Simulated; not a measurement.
**Surface bands of Ta(100), 15 layers**

Aim: the slab bands of Ta(100), 15 layers, with their weight on the outer layers.

Method: plane-wave DFT, PBE, built-in PAW, in the first sound run; inputs show where later runs differ.

The experiments to compare with:

For Ta (clean (100) face, a compiled value), “Anisotropic work function of elemental crystals” (2019, arxiv:1902.07811) quotes earlier work: work function (clean (100) face, a compiled value) 4.1 eV.

**1. The structure**

The cell holds 15 atoms: 15 Ta. Cell: a = 3.310 Å, b = 3.310 Å, c = 41.170 Å, α = 90.0°, β = 90.0°, γ = 90.0°. Vacuum lies along c.

**2. Relaxation**

The structure is relaxed first, because levels and dipoles at a surface follow the positions of the outer atoms.

The input, input.yaml:

```yaml
crystal:
  lattice:
    - [3.31, 0.0, 0.0]
    - [0.0, 3.31, 0.0]
    - [0.0, 0.0, 41.17]
  atoms:
    - { symbol: Ta, position: [0.0, 0.0, 0.2186057809] }
    - { symbol: Ta, position: [0.5, 0.5, 0.2588049551] }
    - { symbol: Ta, position: [0.0, 0.0, 0.2990041292] }
    - { symbol: Ta, position: [0.5, 0.5, 0.3392033034] }
    - { symbol: Ta, position: [0.0, 0.0, 0.3794024775] }
    - { symbol: Ta, position: [0.5, 0.5, 0.4196016517] }
    - { symbol: Ta, position: [0.0, 0.0, 0.4598008258] }
    - { symbol: Ta, position: [0.5, 0.5, 0.5] }
    - { symbol: Ta, position: [0.0, 0.0, 0.5401991742] }
    - { symbol: Ta, position: [0.5, 0.5, 0.5803983483] }
    - { symbol: Ta, position: [0.0, 0.0, 0.6205975225] }
    - { symbol: Ta, position: [0.5, 0.5, 0.6607966966] }
    - { symbol: Ta, position: [0.0, 0.0, 0.7009958708] }
    - { symbol: Ta, position: [0.5, 0.5, 0.7411950449] }
    - { symbol: Ta, position: [0.0, 0.0, 0.7813942191] }
kpoints:
  mp_grid: { grid: [12, 12, 1] }
hamiltonian:
  xc: pbe
scf:
  occupations: { method: fermi_dirac, width: 0.1 }
  convergence: { dr2_threshold: 1.0e-08 }
efield:
  axis: 3
  dipole_correction: true
  ramp_position: 0.97
  ramp_width: 0.06
relax:
  f_tol: 0.01
  max_steps: 60
  constraints: [{ sites: [3, 4, 5, 6, 7, 8, 9, 10, 11] }]
output:
  write_potential: true
  write_density: true
  volumetric_format: npy
```

Launch:

```console
> dft run input.yaml --threads 4 --pin off --max-ram 12288MiB --backend cpu --events-out ev --progress --plain --runs-dir out
```

Numbers of over 12 decimals in the logs are rounded to 6 here.

Output:

```text
Engine: dft, aarch64-unknown-linux-gnu
Pseudopotentials: kind: paw
Pseudopotential: Ta, paw, valence charge 13, recommended cutoff 420 eV (normal), Ta.paw
Functional definition: PBE
  parameter kappa = 0.804
  parameter beta = 0.066725
  exchange = pbe_x(kappa = kappa, mu = beta*pi^2/3)
  correlation = pbe_c(beta = beta)
Crystal: 15 atoms, lattice volume = 451.063 Å³
Basis set: ecut = 420 eV, 8897 PW (Γ), exchange–correlation on 48×48×576 points (8 copies of the dense FFT grid, shifted against one another)
Bands: 117, of which v1, the nominal top of the filled ones, is band 98 counted from 1 (97 counted from 0)
Symmetry: 8 space group operations
k-points: 28 of 144
Non-local potential: Ta, projectors of the file, l = 0: 3, l = 1: 2, l = 2: 2, l = 3: 1
PAW form: soft (Blöchl's): semilocal exchange-correlation on the pseudo side does not see the compensation charge
PAW one-centre angular grid: Ta, 590 points (default); XC on 64 Gauss nodes
Initial density: superposition of atomic densities (neutral atoms: chi_scale 0, normalization atom), corrected by the library's trained network
Initial wavefunctions: pseudopotential atomic-orbital guess
Functional: x = pbe(κ = 0.804, μ = 0.219515), c = pbe(β = 0.066725)
SCF iter   1: F=—  HF=-148980.756471 eV  |F-HF|=—  |Δ(HF+E_count)|=         —  Δρ=1.15e-2  dr2=6.03e1  ethr=1.77e-3  p=-0.000 e·Å  D=-7.01e-14 V/Å  ΔV_dip=0.00 eV  dr2_dipole=1.01e-6  V_vac-E_F(+/−)=4.48/4.48 eV  ⟨swp⟩=8.2  Hψ=14908  notcnv=0  defer=19
efield: sawtooth ramp at fractional position 0.9700 (set: `efield.ramp_position`, or a place that a band, a saddle search or an elastic batch's reference lends), width 0.0600; the density the first Hamiltonian is built on has a dipole p = -0.000 e·Å; the dipole correction subtracts the counter field D = -7.01e-14 V/Å, which shifts the + side's vacuum level by +0.00 eV against the − side's; the planar-averaged density in the ramp window peaks in size at 4.2e-5 e/Å³
preconditioner: auto → LDOS  [metal: Δε(μ)=0.003 eV  Ē_g=3.880 eV  σ=0.100 eV  W_gap=0.01  n_scr=106 (ndim 8)  ℏωp=15.1 eV  f_vac=0.352  D(μ)=17.13/eV (n_scr^D=126)  β→1.0]
SCF iter   2: F=—  HF=-148980.362582 eV  |F-HF|=—  |Δ(HF+E_count)|=   3.94e-1  Δρ=4.04e-3  dr2=1.52e0  ethr=1.77e-3  p=-0.000 e·Å  D=-3.11e-5 V/Å  ΔV_dip=0.00 eV  dr2_dipole=5.56e-6  V_vac-E_F(+/−)=3.71/3.71 eV  ⟨swp⟩=3.9  Hψ=4670  notcnv=0  defer=13
SCF iter   3: F=—  HF=-148980.329803 eV  |F-HF|=—  |Δ(HF+E_count)|=   3.28e-2  Δρ=1.31e-3  dr2=1.59e-1  ethr=7.78e-4  p=-0.000 e·Å  D=-2.88e-6 V/Å  ΔV_dip=0.00 eV  dr2_dipole=4.61e-9  V_vac-E_F(+/−)=4.00/4.00 eV  ⟨swp⟩=2.9  Hψ=3833  notcnv=0  defer=14
SCF iter   4: F=—  HF=-148980.328215 eV  |F-HF|=—  |Δ(HF+E_count)|=   1.59e-3  Δρ=2.64e-4  dr2=9.79e-4  ethr=8.17e-5  p=-0.000 e·Å  D=-5.11e-6 V/Å  ΔV_dip=0.00 eV  dr2_dipole=1.32e-8  V_vac-E_F(+/−)=3.96/3.96 eV  ⟨swp⟩=1.3  Hψ=3348  notcnv=0  defer=14
SCF iter   5: F=—  HF=-148980.328021 eV  |F-HF|=—  |Δ(HF+E_count)|=   1.94e-4  Δρ=1.44e-4  dr2=5.57e-4  ethr=5.02e-7  p=-0.000 e·Å  D=-1.53e-6 V/Å  ΔV_dip=0.00 eV  dr2_dipole=2.07e-10  V_vac-E_F(+/−)=3.98/3.98 eV  ⟨swp⟩=3.0  Hψ=6469  notcnv=0  defer=14
SCF iter   6: F=—  HF=-148980.328012 eV  |F-HF|=—  |Δ(HF+E_count)|=   9.07e-6  Δρ=4.95e-5  dr2=9.43e-5  ethr=2.86e-7  p=-0.000 e·Å  D=-5.42e-7 V/Å  ΔV_dip=0.00 eV  dr2_dipole=3.98e-11  V_vac-E_F(+/−)=3.99/3.99 eV  ⟨swp⟩=1.8  Hψ=3624  notcnv=0  defer=14
SCF iter   7: F=—  HF=-148980.328020 eV  |F-HF|=—  |Δ(HF+E_count)|=   7.79e-6  Δρ=1.25e-5  dr2=3.52e-6  ethr=4.84e-8  p=0.000 e·Å  D=2.78e-8 V/Å  ΔV_dip=-0.00 eV  dr2_dipole=2.46e-11  V_vac-E_F(+/−)=3.99/3.99 eV  ⟨swp⟩=2.0  Hψ=3919  notcnv=0  defer=14
SCF iter   8: F=—  HF=-148980.328552 eV  |F-HF|=—  |Δ(HF+E_count)|=   5.32e-4  Δρ=3.75e-6  dr2=2.20e-7  ethr=1.81e-9  p=0.000 e·Å  D=8.36e-8 V/Å  ΔV_dip=-0.00 eV  dr2_dipole=6.24e-15  V_vac-E_F(+/−)=4.00/4.00 eV  ⟨swp⟩=2.1  Hψ=4689  notcnv=0  defer=14
SCF iter   9: F=—  HF=-148980.328552 eV  |F-HF|=—  |Δ(HF+E_count)|=   5.79e-8  Δρ=1.15e-6  dr2=2.07e-8  ethr=1.13e-10  p=0.000 e·Å  D=3.62e-8 V/Å  ΔV_dip=-0.00 eV  dr2_dipole=7.76e-13  V_vac-E_F(+/−)=4.00/4.00 eV  ⟨swp⟩=2.8  Hψ=6256  notcnv=0  defer=14
SCF iter  10: F=-148980.328552 eV  HF=-148980.328552 eV  |F-HF|=1.60e-9  |Δ(HF+E_count)|=   4.10e-9  Δρ=2.94e-7  dr2=2.91e-9  ethr=5.13e-12  p=0.000 e·Å  D=1.76e-8 V/Å  ΔV_dip=-0.00 eV  dr2_dipole=8.29e-14  V_vac-E_F(+/−)=4.00/4.00 eV  ⟨swp⟩=10.5  Hψ=23128  notcnv=0
SCF 1 converged in 10 iterations: F = -148980.328552 eV  dr2 = 2.91e-9
  greatest PAW one-centre occupation: 0.999 electrons in one spin orbital (limit 2), on the Ta atom at site 4 (counted from 0), in its partial waves of l = 0
relax step   1: F+E_penalty+E_count = -148980.32855234 eV  Δ(F+E_penalty+E_count) = +0.000e0 eV  max|allowed force component| = 1.250e0 eV/Å  Δτ_max = 0.0000 Å  (10 SCF iters, accepted)
Initial density: handed on by an earlier stage of this run
Initial wavefunctions: those handed on with the density
SCF iter   1: F=—  HF=-148981.196223 eV  |F-HF|=—  |Δ(HF+E_count)|=         —  Δρ=1.95e-2  dr2=2.66e1  ethr=3.10e-3  p=0.000 e·Å  D=1.76e-8 V/Å  ΔV_dip=-0.00 eV  dr2_dipole=5.14e-9  V_vac-E_F(+/−)=4.00/4.00 eV  ⟨swp⟩=7.3  Hψ=9050  notcnv=0  defer=12
efield: sawtooth ramp at fractional position 0.9700 (set: `efield.ramp_position`, or a place that a band, a saddle search or an elastic batch's reference lends), width 0.0600; the density the first Hamiltonian is built on has a dipole p = 0.000 e·Å; the dipole correction subtracts the counter field D = 1.76e-8 V/Å, which shifts the + side's vacuum level by -0.00 eV against the − side's; the planar-averaged density in the ramp window peaks in size at 7.4e-6 e/Å³
preconditioner: auto → LDOS  [metal: Δε(μ)=0.009 eV  Ē_g=3.937 eV  σ=0.100 eV  W_gap=0.02  n_scr=106 (ndim 8)  ℏωp=15.1 eV  f_vac=0.363  D(μ)=18.09/eV (n_scr^D=146)  β→1.0]
SCF iter   2: F=—  HF=-148980.407408 eV  |F-HF|=—  |Δ(HF+E_count)|=   7.89e-1  Δρ=7.43e-3  dr2=5.66e-1  ethr=3.10e-3  p=-0.000 e·Å  D=-1.09e-7 V/Å  ΔV_dip=0.00 eV  dr2_dipole=6.62e-9  V_vac-E_F(+/−)=3.80/3.80 eV  ⟨swp⟩=4.1  Hψ=5513  notcnv=2  defer=18
SCF iter   3: F=—  HF=-148980.351392 eV  |F-HF|=—  |Δ(HF+E_count)|=   5.60e-2  Δρ=2.85e-3  dr2=1.61e-1  ethr=2.90e-4  p=-0.000 e·Å  D=-6.15e-7 V/Å  ΔV_dip=0.00 eV  dr2_dipole=3.33e-10  V_vac-E_F(+/−)=3.84/3.84 eV  ⟨swp⟩=3.1  Hψ=6443  notcnv=0  defer=18
[...]
SCF 3 converged in 10 iterations: F = -148980.610046 eV  dr2 = 2.21e-9
  greatest PAW one-centre occupation: 1.000 electrons in one spin orbital (limit 2), on the Ta atom at site 1 (counted from 0), in its partial waves of l = 0
relax step   3: F+E_penalty+E_count = -148980.61004572 eV  Δ(F+E_penalty+E_count) = -2.791e-1 eV  max|allowed force component| = 8.373e-2 eV/Å  Δτ_max = 0.1211 Å  (10 SCF iters, accepted)
[...]
relax step   4: F+E_penalty+E_count = -148980.61162232 eV  Δ(F+E_penalty+E_count) = -1.577e-3 eV  max|allowed force component| = 1.662e-2 eV/Å  Δτ_max = 0.0192 Å  (8 SCF iters, accepted)
SCF iter   1: F=—  HF=-148980.611504 eV  |F-HF|=—  |Δ(HF+E_count)|=         —  Δρ=4.75e-4  dr2=1.25e-2  ethr=1.12e-4  p=-0.000 e·Å  D=-9.01e-10 V/Å  ΔV_dip=0.00 eV  dr2_dipole=1.35e-14  V_vac-E_F(+/−)=3.81/3.81 eV  ⟨swp⟩=1.9  Hψ=4113  notcnv=0  defer=16
efield: sawtooth ramp at fractional position 0.9700 (set: `efield.ramp_position`, or a place that a band, a saddle search or an elastic batch's reference lends), width 0.0600; the density the first Hamiltonian is built on has a dipole p = -0.000 e·Å; the dipole correction subtracts the counter field D = -9.01e-10 V/Å, which shifts the + side's vacuum level by +0.00 eV against the − side's; the planar-averaged density in the ramp window peaks in size at 1.1e-6 e/Å³
preconditioner: auto → LDOS  [metal: Δε(μ)=0.019 eV  Ē_g=3.878 eV  σ=0.100 eV  W_gap=0.05  n_scr=106 (ndim 8)  ℏωp=15.1 eV  f_vac=0.358  D(μ)=17.15/eV (n_scr^D=126)  β→1.0]
SCF iter   2: F=—  HF=-148980.611344 eV  |F-HF|=—  |Δ(HF+E_count)|=   1.60e-4  Δρ=2.47e-4  dr2=3.24e-3  ethr=6.40e-6  p=0.000 e·Å  D=7.45e-8 V/Å  ΔV_dip=-0.00 eV  dr2_dipole=1.07e-12  V_vac-E_F(+/−)=3.80/3.80 eV  ⟨swp⟩=1.7  Hψ=4002  notcnv=0  defer=16
SCF iter   3: F=—  HF=-148980.611229 eV  |F-HF|=—  |Δ(HF+E_count)|=   1.15e-4  Δρ=6.13e-5  dr2=1.44e-4  ethr=1.66e-6  p=0.000 e·Å  D=4.11e-8 V/Å  ΔV_dip=-0.00 eV  dr2_dipole=5.44e-12  V_vac-E_F(+/−)=3.81/3.81 eV  ⟨swp⟩=2.0  Hψ=3756  notcnv=0  defer=16
SCF iter   4: F=—  HF=-148980.611221 eV  |F-HF|=—  |Δ(HF+E_count)|=   8.33e-6  Δρ=1.34e-5  dr2=4.07e-6  ethr=7.36e-8  p=0.000 e·Å  D=1.17e-8 V/Å  ΔV_dip=-0.00 eV  dr2_dipole=1.31e-12  V_vac-E_F(+/−)=3.81/3.81 eV  ⟨swp⟩=2.0  Hψ=4616  notcnv=0  defer=16
SCF iter   5: F=—  HF=-148980.611776 eV  |F-HF|=—  |Δ(HF+E_count)|=   5.55e-4  Δρ=3.56e-6  dr2=2.27e-7  ethr=2.09e-9  p=0.000 e·Å  D=6.14e-9 V/Å  ΔV_dip=-0.00 eV  dr2_dipole=2.66e-12  V_vac-E_F(+/−)=3.81/3.81 eV  ⟨swp⟩=2.5  Hψ=5817  notcnv=0  defer=16
SCF iter   6: F=—  HF=-148980.611776 eV  |F-HF|=—  |Δ(HF+E_count)|=   7.31e-8  Δρ=8.89e-7  dr2=2.12e-8  ethr=1.16e-10  p=0.000 e·Å  D=7.82e-9 V/Å  ΔV_dip=-0.00 eV  dr2_dipole=1.52e-13  V_vac-E_F(+/−)=3.81/3.81 eV  ⟨swp⟩=2.2  Hψ=4409  notcnv=0  defer=16
SCF iter   7: F=-148980.611776 eV  HF=-148980.611776 eV  |F-HF|=5.24e-10  |Δ(HF+E_count)|=   3.84e-9  Δρ=3.19e-7  dr2=2.42e-9  ethr=5.13e-12  p=0.000 e·Å  D=2.74e-9 V/Å  ΔV_dip=-0.00 eV  dr2_dipole=1.47e-13  V_vac-E_F(+/−)=3.81/3.81 eV  ⟨swp⟩=10.4  Hψ=22828  notcnv=0
SCF 5 converged in 7 iterations: F = -148980.611776 eV  dr2 = 2.42e-9
relax step   5: F+E_penalty+E_count = -148980.61177569 eV  Δ(F+E_penalty+E_count) = -1.534e-4 eV  max|allowed force component| = 7.795e-4 eV/Å  Δτ_max = 0.0063 Å  (7 SCF iters, accepted)
NSCF: frozen V_eff on 28 k-points
the band table was solved once a step of the walk had ended and its energy, with any forces and stress, was formed, with the checks that follow a solve (15363 applications of the Hamiltonian). They found nothing against the state; the energy, forces and stress were not computed again (output.eigenvalues in the input reference)
WARN: The output density's exchange-correlation potential varies sharply where the density is thin. Do not read a vacuum level from v_tot or v_xc, or from such a field of the output density. On a cell that repeats whose density bears no net charge and no dipole along the vacuum's axis use v_es (v_loc + v_h of the components); under efield.dipole_correction with no amplitude use v_es + v_field, which holds any externa [...]
SCF converged after 7 iterations
Free energy (F): -148980.611776 eV
Harris-Foulkes:  -148980.611776 eV  (|F-HF|=5.24e-10)
Internal energy: -148980.038758 eV  (E = F + TS)
E sigma→0 (E₀):  -148980.325267 eV
Entropy (-TS):   -0.573018 eV (-38.201 meV/atom)
Fermi energy:    9.785149 eV
Dipole field:    D = -0.000000 V/Å  (p = -0.000001 e·Å, saw-weighted, corrected)
Work function:   Φ+ = 3.8080 eV   Φ− = 3.8080 eV
Levels:          The Fermi level and band energies are counted from a zero that moves with the ramp; work functions are not
--- Per-component energies (eV) ---
  E_band       = -3300.268658
  E_kinetic    = 5481.670675
  E_local      = -349960.756680  (includes V_loc(G=0)·N_el)
  E_nonlocal   = 223.146487
  E_hartree    = 172851.667156
  E_xc         = -3271.950707
  E_vxc        = -3054.079706  (∫ρ·V_xc dr)
  E_paw        = -125948.982467  (= ΣΔE_a)
  E_vpaw       = -1693.612622  (= ΣTr[D̂ρ^β])
  E_aug_tail   = 0.002100  (compensation charges beyond the density's cutoff)
  E_efield     = 0.000000  (sawtooth field / dipole correction)
  E_vefield    = -0.000000  (∫n·V_field dr)
  E_ewald      = 151645.164677
  E_smearing   = -0.573018  (= −TS)
  E_closure    = -0.000000  (closes the sum)
  Σ components = -148980.611776   (vs F -148980.611776, Δ=0.00e0)
--- Forces (eV/Å), atoms counted from 1 ---
  atom   1  Ta     0.00000000     0.00000000     0.00062735
  atom   2  Ta    -0.00000000     0.00000000     0.00012258
  atom   3  Ta     0.00000000     0.00000000     0.00077802
  atom   4  Ta     0.00000000     0.00000000     0.04192089
  atom   5  Ta    -0.00000000     0.00000000    -0.17458267
  atom   6  Ta     0.00000000     0.00000000    -0.05263695
  atom   7  Ta     0.00000000     0.00000000     0.09431196
  atom   8  Ta    -0.00000000     0.00000000     0.00000018
  atom   9  Ta    -0.00000000     0.00000000    -0.09431228
  atom  10  Ta     0.00000000     0.00000000     0.05263701
  atom  11  Ta     0.00000000     0.00000000     0.17458268
  atom  12  Ta     0.00000000     0.00000000    -0.04192150
  atom  13  Ta     0.00000000     0.00000000    -0.00077952
  atom  14  Ta     0.00000000     0.00000000    -0.00012054
  atom  15  Ta     0.00000000     0.00000000    -0.00062681
  max |Σ_I F_I| component: 4.00e-7 eV/Å
--- Band table (eV; the first three rows and the last of 28) ---
  k-point 0: bands = [... 94 lower, 10.4409, 10.4673, 10.4673, 10.4860, 10.4860, 10.5386, 10.5386, 10.6314, ... 15 higher]
  k-point 1: bands = [... 94 lower, 10.2762, 10.3514, 10.3676, 10.4486, 10.4728, 10.6596, 10.6742, 10.6790, ... 15 higher]
  k-point 2: bands = [... 94 lower, 9.9753, 10.0940, 10.1195, 10.2415, 10.3324, 10.3784, 10.5439, 10.9149, ... 15 higher]
  k-point 27: bands = [... 94 lower, 9.2174, 9.6641, 9.6641, 10.1786, 10.1786, 10.7001, 10.7001, 11.1377, ... 15 higher]
--- Relaxed structure (5 steps of the walk, 5 accepted, 0 SCFs on fresh bases) ---
  F+E_penalty+E_count = -148980.61177569 eV   max|allowed force component| = 7.795e-4 eV/Å
  atoms:
    - { symbol: Ta, position: [0, 0.0, 0.221887] }
    - { symbol: Ta, position: [0.5, 0.5, 0.257343] }
    - { symbol: Ta, position: [0, 0.0, 0.297700] }
    - { symbol: Ta, position: [0.5, 0.5, 0.3392033034] }
    - { symbol: Ta, position: [0.0, 0.0, 0.3794024775] }
    - { symbol: Ta, position: [0.5, 0.5, 0.4196016517] }
    - { symbol: Ta, position: [0.0, 0.0, 0.4598008258] }
    - { symbol: Ta, position: [0.5, 0.5, 0.5] }
    - { symbol: Ta, position: [0.0, 0.0, 0.5401991742] }
    - { symbol: Ta, position: [0.5, 0.5, 0.580398] }
    - { symbol: Ta, position: [0.0, 0.0, 0.6205975225] }
    - { symbol: Ta, position: [0.5, 0.5, 0.660797] }
    - { symbol: Ta, position: [0, 0.0, 0.702300] }
    - { symbol: Ta, position: [0.5, 0.5, 0.742657] }
    - { symbol: Ta, position: [0, 0.0, 0.778113] }
```

Run time: 3.9 min. Hardware: 4 threads of Arm Neoverse V2, shared host; peak memory 1.9 GiB.

Step by step:

```tsv
step	energy less that of the first step (eV)	largest force component (eV/Å)
1	0.0000	1.2502
2	-0.0024	1.6324
3	-0.2815	0.0837
4	-0.2831	0.0166
5	-0.2832	0.0008
```

Forces are held to the 8 operations that the run works with; a distortion that breaks them can't arise in this run.

The atoms that moved most (Å):

```tsv
atom	dx	dy	dz	length
Ta15	0.000	0.000	-0.135	0.135
Ta1	0.000	0.000	0.135	0.135
Ta2	0.000	0.000	-0.060	0.060
Ta14	0.000	0.000	0.060	0.060
Ta3	0.000	0.000	-0.054	0.054
Ta13	0.000	0.000	0.054	0.054
```

Final coordinates:

```cif
data_structure
_symmetry_space_group_name_H-M 'P 1'
_symmetry_Int_Tables_number 1
_cell_length_a 3.3100
_cell_length_b 3.3100
_cell_length_c 41.1700
_cell_angle_alpha 90.000
_cell_angle_beta 90.000
_cell_angle_gamma 90.000
_cell_volume 451.06
loop_
_atom_site_label
_atom_site_type_symbol
_atom_site_fract_x
_atom_site_fract_y
_atom_site_fract_z
_atom_site_occupancy
Ta1 Ta 0.00000 0.00000 0.22189 1
Ta2 Ta 0.50000 0.50000 0.25734 1
Ta3 Ta 0.00000 0.00000 0.29770 1
Ta4 Ta 0.50000 0.50000 0.33920 1
Ta5 Ta 0.00000 0.00000 0.37940 1
Ta6 Ta 0.50000 0.50000 0.41960 1
Ta7 Ta 0.00000 0.00000 0.45980 1
Ta8 Ta 0.50000 0.50000 0.50000 1
Ta9 Ta 0.00000 0.00000 0.54020 1
Ta10 Ta 0.50000 0.50000 0.58040 1
Ta11 Ta 0.00000 0.00000 0.62060 1
Ta12 Ta 0.50000 0.50000 0.66080 1
Ta13 Ta 0.00000 0.00000 0.70230 1
Ta14 Ta 0.50000 0.50000 0.74266 1
Ta15 Ta 0.00000 0.00000 0.77811 1
```

This step gave:

```
energy at zero smearing   : -148980.3253 eV
work function, upper face : 3.808 eV
```

The relaxation took 5 steps and lowered the energy by 0.28 eV; the largest force on the free atoms ends at 7.8e-4 eV/Å.

The work function of the upper face is 3.81 eV.

(Part 1 of 3 ends here.)

[Logs are printed without paths, hosts, clocks, repeated set-up lines and the standing remarks that a program may print on its own settings, such as how far it seeks lower states.]

[Hosts, paths, dates, database ids (printed as entryN), source tags and the programs' standing remarks are cut or masked in the printed files.]

[Maps of the electrostatic potential energy from the program leave out the sawtooth potential of an applied field or a dipole correction, so their vacuum need not be flat; planar profiles and work functions include it.]
